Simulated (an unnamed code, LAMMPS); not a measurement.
# Relaxing a frame of liquid Li2CO3 from 1100 K (114 atoms)

How does a frame of liquid Li2CO3 from 1100 K (114 atoms) relax, and what do bonds, charges and levels look like afterwards?

Method: Kohn-Sham DFT, revPBE, PAW (set soft_2), plane waves, in the unnamed code.

### 1. The structure

The cell holds 114 atoms: 19 C, 57 O and 38 Li. Its edges and angles: a = 10.916 Å, b = 10.916 Å, c = 10.916 Å, α = 90.0°, β = 90.0°, γ = 90.0°. 38 Li+, 19 CO3 2- placed at random, at 1.79 g/cm³; overlaps pushed apart, then 10 ps at 1500 K with harmonic planar carbonate ions with charges +1 on C and -1 on O; Joung-Cheatham ions (J. Phys. Chem. B 112, 9020 (2008)); charges of ions scaled by 0.8. Snapshot after 20 ps at 1100 K and fixed volume.

Limits known from the start: The starting topology of bonds comes from the classical model. Sampling is at Γ alone, for a cell whose shortest periodic width is 11 Å.

### 2. How the cell was made

A classical potential makes the cell.

This step: classical MD, harmonic planar carbonate ions with charges +1 on C and -1 on O; Joung-Cheatham ions (J. Phys. Chem. B 112, 9020 (2008)); charges of ions scaled by 0.8 (LAMMPS 22 Jul 2025 - Update 4).

Input file in.lmp:

```
# liquid Li2CO3
units real
atom_style full
boundary p p p
bond_style harmonic
angle_style harmonic
dihedral_style opls
improper_style harmonic
special_bonds lj 0 0 0.5 coul 0 0 0.75
read_data data.lmp
neigh_modify delay 0 every 1 check yes one 4000
comm_modify cutoff 12.0
timestep 0.5
thermo_style custom step time temp pe press density
thermo_modify norm yes
# push overlapping molecules apart
pair_style soft 2.6
pair_coeff * * 0.0
variable a equal ramp(1,60)
fix ad all adapt 1 pair soft a * * v_a
velocity all create 1500 476796 mom yes dist gaussian
fix lim all nve/limit 0.03
fix lan all langevin 1500 1500 50 476797 zero yes
thermo 1000
run 3000 post no
unfix ad
pair_style lj/cut/coul/long 9.0
pair_modify mix arithmetic tail yes
pair_coeff 1 1 0.0860 3.4000   # C
pair_coeff 2 2 0.1553 3.1660   # O
pair_coeff 3 3 0.3367 1.4094   # Li
kspace_style pppm 1.0e-4
thermo 100
minimize 1e-5 1e-3 300 3000
# [... 15 lines left out ...]
compute msd all msd com yes
thermo 5000
fix md all nvt temp 1100 1100 100
run 20000 post no
print "== T1100: mean square displacement over the hold $(c_msd[4]:%.2f) A^2"
unfix md
uncompute msd
write_dump all custom T1100.dump id type xs ys zs modify sort id
```

Command:

```sh
$ lmp -in in.lmp -log none -nocite
```

Numbers of over 12 decimals in the logs are rounded to 6 here.

Output:

```text
LAMMPS (22 Jul 2025 - Update 4)
Reading data file ...
  orthogonal box = (0 0 0) to (10.9164 10.9164 10.9164)
  114 atoms
  orthogonal box = (0 0 0) to (10.9164 10.9164 10.9164)
  57 bonds
  57 angles
  19 impropers
   Step          Time           Temp          PotEng         Press         Density
         0   0              1500           0.1630896      20909.353      1.792001
      1000   500            1607.4379      4.2892072      82287.258      1.792001
      2000   1000           1751.4833      5.0341696      125144.12      1.792001
      3000   1500           1531.5363      4.5972842      137094.34      1.792001
[... 28 lines left out ...]
   Step          Time           Temp          PotEng         Press         Density
[... 4 lines left out ...]
   Step          Time           Temp          PotEng         Press         Density
[... 2 lines left out ...]
     25000   24000          1141.8412     -59.369612      2498.0157      1.792001
     30000   29000          1117.2808     -59.470359     -11490.171      1.792001
     35000   34000          1170.9702     -58.928767      6665.6111      1.792001
     37000   36000          1094.0774     -59.219004      2925.159       1.792001
== T1100: mean square displacement over the hold 24.37 A^2
```

The input also reads data.lmp (atoms, bonds and types; not printed here).

### 3. Single point at the start

A single point comes first, to see the forces before anything moves.

Input file input.yaml:

```yaml
crystal:
  lattice:
    - [10.9164, 0.0, 0.0]
    - [0.0, 10.9164, 0.0]
    - [0.0, 0.0, 10.9164]
  atoms:
    - { symbol: C, position: [0.7532, 0.08123, 0.25374] }
    - { symbol: O, position: [0.85245, 0.12335, 0.28594] }
    - { symbol: O, position: [0.74932, 0.03714, 0.14728] }
    - { symbol: O, position: [0.66149, 0.0949, 0.30845] }
    - { symbol: C, position: [0.76936, 0.66008, 0.69131] }
    - { symbol: O, position: [0.78192, 0.68196, 0.79842] }
    - { symbol: O, position: [0.68515, 0.7052, 0.63658] }
    - { symbol: O, position: [0.82919, 0.58394, 0.62542] }
    - { symbol: C, position: [0.52761, 0.54052, 0.89604] }
    - { symbol: O, position: [0.58975, 0.5984, 0.98208] }
    - { symbol: O, position: [0.46351, 0.46151, 0.92445] }
    - { symbol: O, position: [0.48055, 0.6071, 0.8071] }
    - { symbol: C, position: [0.56424, 0.31276, 0.54207] }
    - { symbol: O, position: [0.66332, 0.24425, 0.52011] }
    - { symbol: O, position: [0.56926, 0.42666, 0.57261] }
    - { symbol: O, position: [0.45967, 0.2745, 0.53642] }
    - { symbol: C, position: [0.60492, 0.37664, 0.17132] }
    - { symbol: O, position: [0.52201, 0.42204, 0.25727] }
    - { symbol: O, position: [0.57274, 0.28051, 0.10557] }
    - { symbol: O, position: [0.71851, 0.39802, 0.17918] }
    - { symbol: C, position: [0.26427, 0.56777, 0.16982] }
    - { symbol: O, position: [0.21232, 0.50846, 0.08666] }
    - { symbol: O, position: [0.1976, 0.62099, 0.23806] }
    - { symbol: O, position: [0.36993, 0.60823, 0.14907] }
    - { symbol: C, position: [0.039, 0.84372, 0.47876] }
    - { symbol: O, position: [0.09834, 0.92265, 0.4126] }
    - { symbol: O, position: [0.01313, 0.76036, 0.40491] }
    - { symbol: O, position: [0.10097, 0.82395, 0.57342] }
    - { symbol: C, position: [0.17651, 0.24498, 0.24911] }
    - { symbol: O, position: [0.27936, 0.29161, 0.20067] }
    - { symbol: O, position: [0.07041, 0.27953, 0.23413] }
    - { symbol: O, position: [0.18993, 0.16338, 0.34295] }
    - { symbol: C, position: [0.20044, 0.81734, 0.86014] }
    - { symbol: O, position: [0.19443, 0.93245, 0.81481] }
    - { symbol: O, position: [0.28183, 0.7902, 0.93498] }
    - { symbol: O, position: [0.11089, 0.75022, 0.82132] }
    - { symbol: C, position: [0.88655, 0.44174, 0.38639] }
    - { symbol: O, position: [0.95992, 0.3864, 0.45144] }
    - { symbol: O, position: [0.92437, 0.51905, 0.30941] }
    - { symbol: O, position: [0.78331, 0.46331, 0.42143] }
    - { symbol: C, position: [0.36734, 0.93567, 0.18128] }
    - { symbol: O, position: [0.33067, 0.85563, 0.25631] }
    - { symbol: O, position: [0.29833, 0.99188, 0.10843] }
    - { symbol: O, position: [0.48644, 0.93829, 0.19465] }
    - { symbol: C, position: [0.94213, 0.85791, 0.05853] }
    - { symbol: O, position: [0.91476, 0.93002, 0.96911] }
    - { symbol: O, position: [0.02432, 0.88019, 0.13955] }
    - { symbol: O, position: [0.89048, 0.7565, 0.07578] }
    - { symbol: C, position: [0.90322, 0.06607, 0.6243] }
    - { symbol: O, position: [0.9138, 0.08851, 0.50983] }
    - { symbol: O, position: [0.98908, 0.0693, 0.69917] }
    - { symbol: O, position: [0.80331, 0.03466, 0.65868] }
    - { symbol: C, position: [0.90373, 0.34368, 0.87283] }
    - { symbol: O, position: [0.89352, 0.37662, 0.76016] }
    - { symbol: O, position: [0.89503, 0.40182, 0.97647] }
    - { symbol: O, position: [0.95535, 0.2436, 0.9023] }
    - { symbol: C, position: [0.25457, 0.50231, 0.53932] }
    - { symbol: O, position: [0.31629, 0.56362, 0.60909] }
    - { symbol: O, position: [0.30242, 0.44908, 0.45763] }
    - { symbol: O, position: [0.13789, 0.53018, 0.54562] }
    - { symbol: C, position: [0.26426, 0.24836, 0.78993] }
    - { symbol: O, position: [0.37547, 0.26114, 0.79644] }
    - { symbol: O, position: [0.22442, 0.24776, 0.89023] }
    - { symbol: O, position: [0.22658, 0.18442, 0.69706] }
    - { symbol: C, position: [0.60975, 0.05589, 0.87435] }
    - { symbol: O, position: [0.65864, 0.145, 0.82521] }
    - { symbol: O, position: [0.52106, 0.08383, 0.94395] }
    - { symbol: O, position: [0.66414, 0.95682, 0.89427] }
    - { symbol: C, position: [0.6687, 0.74294, 0.34727] }
    - { symbol: O, position: [0.71353, 0.84528, 0.36223] }
    - { symbol: O, position: [0.69318, 0.71742, 0.23916] }
    - { symbol: O, position: [0.57679, 0.68655, 0.39865] }
    - { symbol: C, position: [0.41352, 0.94402, 0.57291] }
    - { symbol: O, position: [0.3464, 0.9782, 0.49324] }
    - { symbol: O, position: [0.52276, 0.96667, 0.53491] }
    - { symbol: O, position: [0.38194, 0.83926, 0.62911] }
    - { symbol: Li, position: [0.70222, 0.28736, 0.34392] }
    - { symbol: Li, position: [0.81005, 0.42076, 0.58884] }
    [... 30 atom lines left out ...]
    - { symbol: Li, position: [0.52391, 0.26444, 0.92497] }
    - { symbol: Li, position: [0.97499, 0.71008, 0.23936] }
    - { symbol: Li, position: [0.17749, 0.76543, 0.104] }
    - { symbol: Li, position: [0.69605, 0.04459, 0.50332] }
    - { symbol: Li, position: [0.46768, 0.68327, 0.61955] }
    - { symbol: Li, position: [0.35965, 0.3927, 0.05901] }
kpoints:
  mp_grid: { grid: [1, 1, 1] }
hamiltonian:
  xc: revpbe
scf:
  occupations: { method: gaussian, width: 0.025 }
output:
  forces: true
  stress: true
  populations: true
  dos:
    method: { smearing: { sigma: 0.15 } }
    de: 0.1
    projected: { site_lists: { C: [C], Li: [Li], O: [O] } }
  eigenvalues: true
```

Command:

```sh
$ dft run input.yaml --threads 4 --pin off --max-ram 8192MiB --backend cpu --events-out ev --progress --plain --runs-dir out
```

Output:

```text
Engine: dft, x86_64-unknown-linux-gnu
Pseudopotentials: kind: paw
Pseudopotential: C, paw, valence charge 4, recommended cutoff 420 eV (normal), C.paw
Pseudopotential: O, paw, valence charge 6, recommended cutoff 420 eV (normal), O.paw
Pseudopotential: Li, paw, valence charge 3, recommended cutoff 420 eV (normal), Li.paw
Functional definition: revPBE
  parameter kappa = 1.245
  parameter beta = 0.066725
  exchange = pbe_x(kappa = kappa, mu = beta*pi^2/3)
  correlation = pbe_c(beta = beta)
Crystal: 114 atoms, lattice volume = 1300.883 Å³
Basis set: ecut = 420 eV, 25413 PW (Γ), exchange–correlation on 150×150×150 points (8 copies of the dense FFT grid, shifted against one another)
Bands: 380, of which v1, the nominal top of the filled ones, is band 266 counted from 1 (265 counted from 0)
Symmetry: 1 space group operations
Space group: P1 (ITA 1), of the structure as read, at distance tolerance 1.1e-4 Å
k-points: 1
Non-local potential: C, projectors of the file, l = 0: 2, l = 1: 2, l = 2: 1
Non-local potential: O, projectors of the file, l = 0: 2, l = 1: 2, l = 2: 1
Non-local potential: Li, projectors of the file, l = 0: 3, l = 1: 2, l = 2: 1
PAW form: soft (Blöchl's): semilocal exchange-correlation on the pseudo side does not see the compensation charge
PAW frozen core: C, regenerated for the run's functional, and the local potential with it (the file was generated under x = pbe(κ = 0.804, μ = 0.219515), c = pbe(β = 0.066725))
PAW frozen core: O, regenerated for the run's functional, and the local potential with it (the file was generated under x = pbe(κ = 0.804, μ = 0.219515), c = pbe(β = 0.066725))
PAW one-centre angular grid: C, 110 points (default); XC on 64 Gauss nodes
PAW one-centre angular grid: O, 110 points (default); XC on 64 Gauss nodes
PAW one-centre angular grid: Li, 110 points (default); XC on 64 Gauss nodes
Initial density: superposition of atomic densities (neutral atoms: chi_scale 0, normalization atom), corrected by the library's trained network
Initial wavefunctions: pseudopotential atomic-orbital guess
Functional: x = revpbe(κ = 1.245, μ = 0.219515), c = pbe(β = 0.066725)
SCF iter   1: F=—  HF=-45037.883168 eV  |F-HF|=—  |Δ(HF+E_count)|=         —  Δρ=5.49e-3  dr2=5.90e-1  ethr=1.77e-3  ⟨swp⟩=6.0  Hψ=1620  notcnv=0  defer=45
preconditioner: auto → Resta (q_TF=auto, 2.351 Å⁻¹)  ε∞=2.8  [insulator: Δε(μ)=2.331 eV  Ē_g=16.234 eV  σ=0.025 eV  W_gap=1.00  n_scr=256 (ndim 8)  ℏωp=21.8 eV  f_vac=0.168  D(μ)=0.00/eV (n_scr^D=0)  ε∞_Penn≈2.8]
SCF iter   2: F=—  HF=-45037.770475 eV  |F-HF|=—  |Δ(HF+E_count)|=   1.13e-1  Δρ=2.56e-3  dr2=1.16e-1  ethr=1.11e-4  ⟨swp⟩=2.0  Hψ=659  notcnv=0  defer=109
SCF iter   3: F=—  HF=-45037.767472 eV  |F-HF|=—  |Δ(HF+E_count)|=   3.00e-3  Δρ=1.13e-3  dr2=3.37e-2  ethr=2.18e-5  ⟨swp⟩=2.0  Hψ=491  notcnv=0  defer=109
SCF iter   4: F=—  HF=-45037.766327 eV  |F-HF|=—  |Δ(HF+E_count)|=   1.15e-3  Δρ=4.87e-4  dr2=4.06e-3  ethr=6.33e-6  ⟨swp⟩=2.0  Hψ=498  notcnv=0  defer=109
SCF iter   5: F=—  HF=-45037.767114 eV  |F-HF|=—  |Δ(HF+E_count)|=   7.88e-4  Δρ=2.96e-4  dr2=9.83e-4  ethr=7.63e-7  ⟨swp⟩=2.0  Hψ=664  notcnv=0  defer=109
SCF iter   6: F=—  HF=-45037.767312 eV  |F-HF|=—  |Δ(HF+E_count)|=   1.98e-4  Δρ=8.63e-5  dr2=9.30e-5  ethr=1.85e-7  ⟨swp⟩=2.0  Hψ=494  notcnv=0  defer=109
SCF iter   7: F=—  HF=-45037.764638 eV  |F-HF|=—  |Δ(HF+E_count)|=   2.67e-3  Δρ=3.57e-5  dr2=1.52e-5  ethr=1.75e-8  ⟨swp⟩=2.0  Hψ=537  notcnv=0  defer=109
SCF iter   8: F=—  HF=-45037.764649 eV  |F-HF|=—  |Δ(HF+E_count)|=   1.10e-5  Δρ=1.63e-5  dr2=3.29e-6  ethr=2.86e-9  ⟨swp⟩=2.0  Hψ=498  notcnv=0  defer=109
SCF iter   9: F=—  HF=-45037.764653 eV  |F-HF|=—  |Δ(HF+E_count)|=   3.64e-6  Δρ=5.98e-6  dr2=4.74e-7  ethr=6.19e-10  ⟨swp⟩=2.0  Hψ=488  notcnv=0  defer=109
SCF iter  10: F=—  HF=-45037.764653 eV  |F-HF|=—  |Δ(HF+E_count)|=   6.19e-7  Δρ=3.22e-6  dr2=1.30e-7  ethr=1.88e-11  ⟨swp⟩=15.0  Hψ=2318  notcnv=0
SCF iter  11: F=-45037.764653 eV  HF=-45037.764653 eV  |F-HF|=2.17e-8  |Δ(HF+E_count)|=   1.08e-7  Δρ=8.38e-7  dr2=1.12e-8  ethr=1.88e-11  ⟨swp⟩=5.0  Hψ=1269  notcnv=0
SCF 1 converged in 11 iterations: F = -45037.764653 eV  dr2 = 1.12e-8
  greatest PAW one-centre occupation: 1.000 electrons in one spin orbital (limit 2), on the Li atom at site 91 (counted from 0), in its partial waves of l = 0
SCF converged after 11 iterations
Free energy (F): -45037.764653 eV
Harris-Foulkes:  -45037.764653 eV  (|F-HF|=2.17e-8)
Internal energy: -45037.764653 eV  (E = F + TS)
E sigma→0 (E₀):  -45037.764653 eV
Fermi energy:    4.248879 eV
--- Per-component energies (eV) ---
  E_band       = -5892.981634
  E_kinetic    = 12718.235940
  E_local      = -39972.894206  (includes V_loc(G=0)·N_el)
  E_nonlocal   = 1980.397311
  E_hartree    = 14550.208424
  E_xc         = -5567.493599
  E_vxc        = -7052.402915  (∫ρ·V_xc dr)
  E_paw        = -11823.836692  (= ΣΔE_a)
  E_vpaw       = -2666.875654  (= ΣTr[D̂ρ^β])
  E_aug_tail   = 0.142838  (compensation charges beyond the density's cutoff)
  E_ewald      = -16921.420994
  E_core_change = -1.103676  (= ΣΔE_core)
  E_smearing   = -0.000000  (= −TS)
  E_closure    = -0.000000  (closes the sum)
  Σ components = -45037.764653   (vs F -45037.764653, Δ=0.00e0)
--- Forces (eV/Å), atoms counted from 1 ---
  atom   1  C      3.26717209    -0.71273151    -4.97853252
  atom   2  O      4.74468879     2.48708325     1.82033861
  atom   3  O     -0.52999352    -2.01384232    -4.04184925
  atom   4  O     -8.34854199     1.31256303     5.90615779
  atom   5  C      0.97503340    -2.12807971    -1.94939170
  atom   6  O      2.43237970     0.91227995     6.46573852
  atom   7  O     -6.45041574     3.87003344    -3.15707444
  atom   8  O      3.09639004    -1.69960893    -0.61432338
  atom   9  C      1.61620223     9.63883332     0.20860837
  atom  10  O      2.41810544     0.02979655    -0.48967408
  atom  11  O     -4.94062661   -11.02153998     2.78526004
  atom  12  O      1.54088583     1.81233301    -2.49729868
  atom  13  C      3.09804848     2.06866091     1.07063506
  atom  14  O     -0.39174851     0.22669845     0.36241783
[...]
atom 113  Li     0.55362247    -0.43391747     0.25228763
  atom 114  Li    -0.51447650    -0.31764727     0.28260115
  max |Σ_I F_I| component: 4.50e-5 eV/Å
--- Stress (GPa, compression-positive) ---
       14.078125       2.166228      -0.657113
        2.166227       7.773992       1.917081
       -0.657111       1.917077      10.661116
  P = ⅓ Tr σ = 10.8377 GPa (108.377 kbar)
--- Band table (eV) ---
  k-point 0: bands = ["-43.8569", "-43.7641", "-43.5265", "-43.5065", [... 364 levels ...], "13.3850", "13.4218", "13.4762", "13.5446", "13.6290", "13.6638", "13.6941", "13.7826", "13.8520", "13.9276", "13.9354", "13.9845"]
--- Löwdin populations: 114 sites ---
  site symbol       q [e]
     0      C      3.3545
     1      O      6.6496
     2      O      6.6761
[...]
113     Li      2.2366
  spilling = 0.010176 (of n_electrons = 532.000000)
```

The job ended after 49 s (4 threads of AMD EPYC 7571, shared host; peak memory 1.7 GiB).

Read from the output:

- free energy: -45037.7647 eV
- free energy per atom: -395.0681 eV/atom
- SCF cycles: 11
- pressure: 10.84 GPa
- r.m.s. force component: 2.692 eV/Å
- longest force: 12.4 eV/Å
- Fermi energy: 4.249 eV
- gap (highest filled to lowest empty level): 1.813 eV
- spilling of the projection: 0.01018

The r.m.s. force component of 2.7 eV/Å and the pressure of 11 GPa set the starting point.

Length of the force by element:

```csv
element,coordination,atoms,mean length of the force (eV/Å),spread,least,most
C,all,19,5.13,2.04,2.10,9.78
Li,all,38,0.713,0.344,0.202,1.58
O,all,57,4.93,2.94,0.580,12.4
```

(Continued in part 2 of 3.)

[Logs are printed without paths, hosts, clocks, repeated set-up lines and the standing remarks that a program may print on its own settings, such as how far it seeks lower states.]

[Hosts, paths, dates, database ids (printed as entryN), source tags and the programs' standing remarks are cut or masked in the printed files.]
